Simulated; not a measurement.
# Direct or indirect: CdCl2 sheet (P-4m2)

```
CELL_PARAMETERS angstrom
4.07481 0.00000 0.00000
0.00000 4.07481 0.00000
0.00000 0.00000 17.93000
ATOMIC_POSITIONS crystal
Cd 0.00000 0.00000 0.50000
Cl 0.50000 0.00000 0.58163
Cl 0.00000 0.50000 0.41837
```

Method: PBE, independent particles, without spin-orbit coupling, line width 0.15 eV (Gaussian). The band structure gives a fundamental gap of 3.65 eV. The spectrum of vertical transitions near the edge:

```json
{"E (eV)": "3.18", "absorbance (%), E ∥ xy": "0.00"}
{"E (eV)": "3.30", "absorbance (%), E ∥ xy": "0.00"}
{"E (eV)": "3.42", "absorbance (%), E ∥ xy": "0.03"}
{"E (eV)": "3.54", "absorbance (%), E ∥ xy": "0.26"}
{"E (eV)": "3.66", "absorbance (%), E ∥ xy": "0.84"}
{"E (eV)": "3.78", "absorbance (%), E ∥ xy": "1.32"}
{"E (eV)": "3.90", "absorbance (%), E ∥ xy": "1.43"}
{"E (eV)": "4.02", "absorbance (%), E ∥ xy": "1.41"}
{"E (eV)": "4.14", "absorbance (%), E ∥ xy": "1.40"}
{"E (eV)": "4.26", "absorbance (%), E ∥ xy": "1.38"}
{"E (eV)": "4.38", "absorbance (%), E ∥ xy": "1.40"}
{"E (eV)": "4.50", "absorbance (%), E ∥ xy": "1.59"}
{"E (eV)": "4.62", "absorbance (%), E ∥ xy": "2.03"}
{"E (eV)": "4.74", "absorbance (%), E ∥ xy": "2.32"}
{"E (eV)": "4.86", "absorbance (%), E ∥ xy": "2.42"}
```

Question: Is the gap direct or indirect, and about where do vertical transitions set in?

Answer: Direct: the band path has its least direct gap at the fundamental one, 3.65 eV, and the curves rise from there. Lines are broadened by 0.15 eV, which spreads the edge.

Note: cells built here by substitution need not match a known phase.

Wall times of the underlying runs (PBE, CdCl2, 3 atoms, k-mesh 6×6×1, cutoff 420 eV), all on 4 threads of Arm Neoverse V2, shared host:

| run | dense mesh | wall time |
| --- | --- | --- |
| cell relaxation | – | 11 s |
| SCF and bands | – | 4 s |
| SCF and optical response | 14×14×1 | 31 s |

[Logs are printed without paths, hosts, clocks, repeated set-up lines and the standing remarks that a program may print on its own settings, such as how far it seeks lower states.]
